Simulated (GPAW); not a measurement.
# Second-order optical response of BeS

How strongly does BeS double the frequency of light? The cell comes from an older database entry, whose edges can differ from later determinations, mostly by under a per cent.

Calculated with GPAW 26.7.0; DFT, LDA, plane-wave PAW (GPAW data sets), scalar-relativistic, independent-particle second-harmonic generation.

The database entry behind the starting cell differs from later determinations by our own check (0.1 to 0.3 % short, probably kX units), so it need not match the best structure at ambient conditions.

## Step 1: The starting structure

It takes space group F-43m (No. 216, cubic). The conventional cell has a = 4.850 Å, b = 4.850 Å, c = 4.850 Å, α = 90.00°, β = 90.00°, γ = 90.00°. S has 4 Be at 2.10 Å nearest. Nearest to Be lie 4 S at 2.10 Å. Farther neighbours and most contacts between anions are not listed.

Coordinates:

```
S Be
1.0
     0.00000    2.42500    2.42500
     2.42500    0.00000    2.42500
     2.42500    2.42500    0.00000
S Be
1 1
Direct
  0.75000 0.75000 0.75000
  0.00000 0.00000 0.00000
```

## Step 2: Ground state

The self-consistent density comes first; it also tells whether there is a gap, which decides the occupations and the need for a Drude term.

This step: DFT, LDA, plane-wave PAW (GPAW data sets), scalar-relativistic, ground state (GPAW 26.7.0).

Input file gs.py:

```python
from ase import Atoms
from ase.dft.bandgap import bandgap
from gpaw import GPAW, PW, FermiDirac

atoms = Atoms(['S', 'Be'],
              cell=[[0.000000000000, 2.425000000000, 2.425000000000],
                    [2.425000000000, 0.000000000000, 2.425000000000],
                    [2.425000000000, 2.425000000000, 0.000000000000]],
              scaled_positions=[[0.750000000000, 0.750000000000, 0.750000000000],
                                [0.000000000000, 0.000000000000, 0.000000000000]],
              pbc=[True, True, True])
atoms.calc = GPAW(mode=PW(400), xc='LDA', kpts={'size': (8, 8, 8), 'gamma': True},
                  occupations=FermiDirac(0.05), maxiter=150, txt='gs.txt')
print('energy (eV)', atoms.get_potential_energy())
print('Fermi level (eV)', atoms.calc.get_fermi_level())
print('valence electrons', atoms.calc.get_number_of_electrons())
print('gap (eV)', bandgap(atoms.calc, output=None)[0])
print('direct gap (eV)', bandgap(atoms.calc, direct=True, output=None)[0])
atoms.calc.write('gs.gpw')
```

Run with:

```
> OMP_NUM_THREADS=1 python gs.py
```

Numbers of over 12 decimals in the logs are rounded to 6 here.

The program printed:

```text
__  _  _
 | _ |_)|_||  |
 |__||  | ||/\| - 26.7.0

Versions:
  Python: 3.12.14
  ASE:    3.29.0
  Numpy:  2.5.5
  Scipy:  1.18.1
  Libxc:  7.0.0

Input parameters:
  mode=PW(ecut=400.0),
  kpts=MonkhorstPack(size=(8, 8, 8), gamma=True),
  maxiter=150,
  occupations=Occupations(name='fermi-dirac', width=0.05, fixmagmom=False),
  xc=XC(name='LDA')

Diagonalizing LCAO Hamiltonian
Converting LCAO to pw mode

[...]
|          6 |        10.023 |     0.000 |
|          7 |        10.164 |     0.000 |

Gap: 2.898 eV
Transition (v -> c):
  (s=0, k=0, n=3, [0.00, 0.00, 0.00]) -> (s=0, k=24, n=4, [0.50, 0.50, 0.00])
Direct/indirect transitions are different
Direct gap: 5.508 eV
Transition at: (s=0, k=0, n=3, [0.00, 0.00, 0.00])

--- standard output ---
energy (eV) -11.092422
Fermi level (eV) 6.336315
valence electrons 8.0
gap (eV) 2.898080
direct gap (eV) 5.508472
[key lines of the parts left out:]
Converged in 8 steps
Free energy:     -11.092422
dipole moment: (-1.668570, -1.668570, -1.668570)  # |e|*Ang
```

Elapsed: 3 s, on 1 thread of Arm Neoverse V1, shared host; peak memory 0.12 GiB.

Read-outs, printed or worked out from the files:

- energy: -11.09 eV
- Fermi energy: 6.336 eV
- gap on the k-mesh: 2.898 eV
- direct gap on the mesh: 5.508 eV
- electrons: 8

There is a gap, 2.90 eV on this mesh (points off the mesh can give less).

## Step 3: Momentum matrix elements

Second-order sums need momentum matrix elements between all pairs of bands on a mesh that isn't folded by the point group.

This step: DFT, LDA, plane-wave PAW (GPAW data sets), scalar-relativistic, bands at fixed density, momentum matrix elements (GPAW 26.7.0).

Input file nlo.py:

```python
from ase.dft.bandgap import bandgap
from gpaw import GPAW, FermiDirac
from gpaw.nlopt.matrixel import make_nlodata

calc = GPAW('gs.gpw').fixed_density(kpts={'size': (10, 10, 10), 'gamma': False}, nbands=20, convergence={'bands': 14},
                                    occupations=FermiDirac(0.001), symmetry={'point_group': False, 'time_reversal': True}, txt='nlo.txt')
print('gap (eV)', bandgap(calc, output=None)[0])
print('direct gap (eV)', bandgap(calc, direct=True, output=None)[0])
print('top band over the Fermi level (eV)', min(calc.get_eigenvalues(kpt=k)[13] for k in range(len(calc.get_ibz_k_points()))) - calc.get_fermi_level())
calc.write('nlo.gpw', mode='all')
make_nlodata('nlo.gpw', ni=0, nf=14).write('mml.npz')
```

Run with:

```
> OMP_NUM_THREADS=1 python nlo.py
```

The program printed:

```text
Diagonalizing LCAO Hamiltonian
Converting LCAO to pw mode
convergence criteria:
- Maximum integral of absolute [eigenst]ate change: 4e-08 eV^2 / valence electron
maximum number of iterations: 150

SCF iterations
|iter     |      energy | eigst |  dens |
|iter:   1||             | +2.53 |       |
|iter:   2||             | +1.02 |       |
|iter:   3||             | -1.41 |       |
|iter:   4||             | -3.23 |       |
|iter:   5||             | -5.24 |       |
|iter:   6||             | -6.85 |       |
|iter:   7||             | -7.83c|       |
SCF steps: 7
  __  _  _
[...]
Versions:
  Python: 3.12.14
  ASE:    3.29.0
  Numpy:  2.5.5
  Scipy:  1.18.1
  Libxc:  7.0.0

Input parameters:
  mode=PW(ecut=400.0),
  convergence={'bands': 14},
  gpts=array([16, 16, 16]),
  kpts=MonkhorstPack(size=(10, 10, 10), gamma=False),
  maxiter=150,
  nbands=20,
  occupations=Occupations(name='fermi-dirac', width=0.001, fixmagmom=False),
  parallel={},
  symmetry=Symmetry(point_group=False),
  xc=XC(name='LDA')

--- standard output ---
gap (eV) 3.061816
direct gap (eV) 5.471729
top band over the Fermi level (eV) 14.784048
At least 0.01 GB of memory is required on master.
Calculating momentum matrix elements for spin channel 0.
2.786756s |----------------------------------------| Time: 1.333s
```

The job ended after 59 s (1 thread; peak memory 0.29 GiB).

Read-outs, printed or worked out from the files:

- direct gap on the mesh: 5.472 eV

## Step 4: Second-harmonic generation

The second-order response, which needs sums over three bands.

This step: DFT, LDA, plane-wave PAW (GPAW data sets), scalar-relativistic, independent-particle second-harmonic generation (GPAW 26.7.0).

Input file shg.py:

```python
import numpy as np
from gpaw.mpi import world
from gpaw.nlopt.basic import NLOData
from gpaw.nlopt.shg import get_shg

nlodata = NLOData.load('mml.npz', comm=world)
w = np.linspace(0.05, 6, 121)
for pol in ['xyz']:
    x = get_shg(nlodata, freqs=w, eta=0.1, pol=pol, eshift=0, gauge='lg', out_name=f'shg_{pol}.npy')
    np.savetxt(f'shg_{pol}.txt', np.c_[w, x[1].real * 1e12, x[1].imag * 1e12], fmt='%.5g', header='eV, Re and Im chi(2) in pm/V')
```

Run with:

```
> OMP_NUM_THREADS=1 python shg.py
```

The program printed:

```text

--- standard output ---
Calculating SHG spectrum (in 1 cores).
Calculation in the lg gauge for element xyz.
At least 26.92 MB of memory is required.
15.206099s |----------------------------------------| Time: 7.504s
```

Run time: 8.3 s. Hardware: 1 thread; peak memory 0.1 GiB.

Read-outs, printed or worked out from the files:

| Item | Value |
| --- | --- |
| largest chi(2) component at low energy | 3.717 pm/V |
| largest chi(2) at a resonance | 90.67 pm/V |

Sum at mesh points, not converged in k. The |χ(2)(−2ω;ω,ω)|, xyz by pump photon energy:

pump photon energy (eV), |χ(2)(−2ω;ω,ω)|, xyz (pm/V) and a bar:
```
     0.25        3.7 
     0.50        3.8 
     0.75        4.0 
     1.00        4.2 
     1.25        4.5 
     1.50        5.0 
     1.75        5.6 #
     2.00        6.3 #
     2.25        7.2 #
     2.50        7.6 #
     2.75       28.2 #########
     3.00       53.9 ##################
     3.25       46.8 ###############
     3.50       37.0 ############
     3.75       89.7 ##############################
     4.00       80.6 ###########################
     4.25       52.4 #################
     4.50       32.1 ##########
     4.75       15.2 ####
     5.00       13.3 ###
     5.25       28.6 #########
     5.50       74.5 #########################
     5.75       37.1 ############
     6.00       35.7 ###########
```

## Step 5: Shift current

The shift current is the intrinsic part of the bulk photovoltaic effect.

This step: DFT, LDA, plane-wave PAW (GPAW data sets), scalar-relativistic, independent-particle shift current (GPAW 26.7.0).

Input file shift.py:

```python
import numpy as np
from gpaw.mpi import world
from gpaw.nlopt.basic import NLOData
from gpaw.nlopt.shift import get_shift

nlodata = NLOData.load('mml.npz', comm=world)
w = np.linspace(0.0, 8, 121)
for pol in ['xyz']:
    x = get_shift(nlodata, freqs=w, eta=0.2, pol=pol, eshift=0, Etol=0.01, out_name=f'shift_{pol}.npy')
    np.savetxt(f'shift_{pol}.txt', np.c_[w, x[1].real * 1e6], fmt='%.5g', header='eV, sigma in uA/V^2')
```

Run with:

```
> OMP_NUM_THREADS=1 python shift.py
```

The program printed:

```text

--- standard output ---
Calculating shift current (in 1 cores).
Calculation for element xyz.
At least 26.92 MB of memory is required.
1.158714s |----------------------------------------| Time: 0.459s
```

The job ended after 1.3 s (1 thread; peak memory 0.1 GiB).

Numbers from this step:

| Property | Result |
| --- | --- |
| largest shift conductivity in size | 39.00 uA/V² |

Sum at mesh points, not converged in k. Shift-current conductivity, xyz against photon energy:

photon energy (eV), shift-current conductivity, xyz (uA/V²) and a bar from the least value:
```
     0.00        0.0 #######################
     0.25        0.0 #######################
     0.50        0.0 #######################
     0.75        0.0 #######################
     1.00       -0.1 #######################
     1.25       -0.1 #######################
     1.50       -0.1 #######################
     1.75       -0.1 #######################
     2.00       -0.1 #######################
     2.25       -0.2 #######################
     2.50       -0.2 #######################
     2.75       -0.3 #######################
     3.00       -0.3 #######################
     3.25       -0.4 #######################
     3.50       -0.4 #######################
     3.75       -0.6 #######################
     4.00       -0.7 #######################
     4.25       -0.9 ######################
     4.50       -1.3 ######################
     4.75       -1.9 ######################
     5.00       -3.1 #####################
     5.25       -6.7 ###################
     5.50      -16.3 #############
     5.75      -19.5 ###########
     6.00      -21.3 ##########
     6.25      -21.0 ##########
     6.50      -20.1 ###########
     6.75      -33.5 ###
     7.00      -38.2 
     7.25      -30.3 #####
     7.50      -15.6 ##############
     7.75        3.0 #########################
     8.00       11.7 ##############################
```

## Step 6: Velocity gauge

The velocity gauge is another way to write the same sum; with enough bands both gauges agree.

This step: DFT, LDA, plane-wave PAW (GPAW data sets), scalar-relativistic, independent-particle second-harmonic generation (GPAW 26.7.0).

Input file shg.py:

```python
import numpy as np
from gpaw.mpi import world
from gpaw.nlopt.basic import NLOData
from gpaw.nlopt.shg import get_shg

nlodata = NLOData.load('mml.npz', comm=world)
w = np.linspace(0.05, 6, 121)
for pol in ['xyz']:
    x = get_shg(nlodata, freqs=w, eta=0.1, pol=pol, eshift=0, gauge='vg', out_name=f'shg_{pol}.npy')
    np.savetxt(f'shg_{pol}.txt', np.c_[w, x[1].real * 1e12, x[1].imag * 1e12], fmt='%.5g', header='eV, Re and Im chi(2) in pm/V')
```

Run with:

```
> OMP_NUM_THREADS=1 python shg.py
```

The program printed:

```text

--- standard output ---
Calculating SHG spectrum (in 1 cores).
Calculation in the vg gauge for element xyz.
At least 26.92 MB of memory is required.
19.058466s |----------------------------------------| Time: 9.438s
```

Wall time 10 s (1 thread); peak memory 0.1 GiB.

Sum at mesh points, not converged in k. Table of |χ(2)(−2ω;ω,ω)|, xyz by pump photon energy:

pump photon energy (eV), |χ(2)(−2ω;ω,ω)|, xyz (pm/V) and a bar:
```
      0.2        3.7 
      0.4        3.8 
      0.6        3.9 
      0.8        4.0 
      1.0        4.2 
      1.2        4.5 
      1.4        4.8 
      1.6        5.2 #
      1.8        5.7 #
      2.0        6.3 #
      2.2        7.0 #
      2.4        7.6 #
      2.6        8.5 ##
      2.8       39.0 #############
      3.0       53.9 ##################
      3.2       50.8 #################
      3.4       30.2 ##########
      3.6       68.2 ########################
      3.8       84.9 ##############################
      4.0       80.6 ############################
      4.2       55.0 ###################
      4.4       35.1 ############
      4.6       23.8 #######
      4.8       15.9 ####
      5.0       13.3 ####
      5.2       23.6 #######
      5.4       50.7 #################
      5.6       85.1 ##############################
      5.8       43.2 ###############
      6.0       35.7 ############
```

The low-energy χ(2) xyz stays at 3.72 pm/V, at about the same cost with the bands' step included (this step alone took 10 s, against 8.3 s).

## Step 7: Outcome

```
largest chi(2) component at low energy (second-harmonic generation, xyz) : 3.72 pm/V
largest shift conductivity in size (shift current)                       : 39.0 uA/V²
largest chi(2) component at low energy (velocity gauge, xyz)             : 3.72 pm/V
```

What this shows: χ(2) at low energy, read on the largest component that both runs hold, changes by under 1 % in “velocity gauge”. The largest component at low energy is 3.72 pm/V; the highest resonance of the components run reaches 91 pm/V on the program's fine grid, a height that hangs on mesh and broadening. The velocity gauge needs far more bands than the length gauge, so a difference between the two shows the truncation of the band sum. Heights and fine structure depend on the k-mesh and the broadening typed. These are independent-particle sums without local fields or excitons, and a gap that is too small makes χ(2) too large. Second-order sums converge slowly in k, and this mesh is coarse, so single components can be off by a large factor.

[Machine, clock and banner lines and Python warnings are left out of the logs.]

[Logs are printed without paths, hosts, clocks, repeated set-up lines and the standing remarks that a program may print on its own settings, such as how far it seeks lower states.]

[Hosts, paths, dates, database ids (printed as entryN), source tags and the programs' standing remarks are cut or masked in the printed files.]
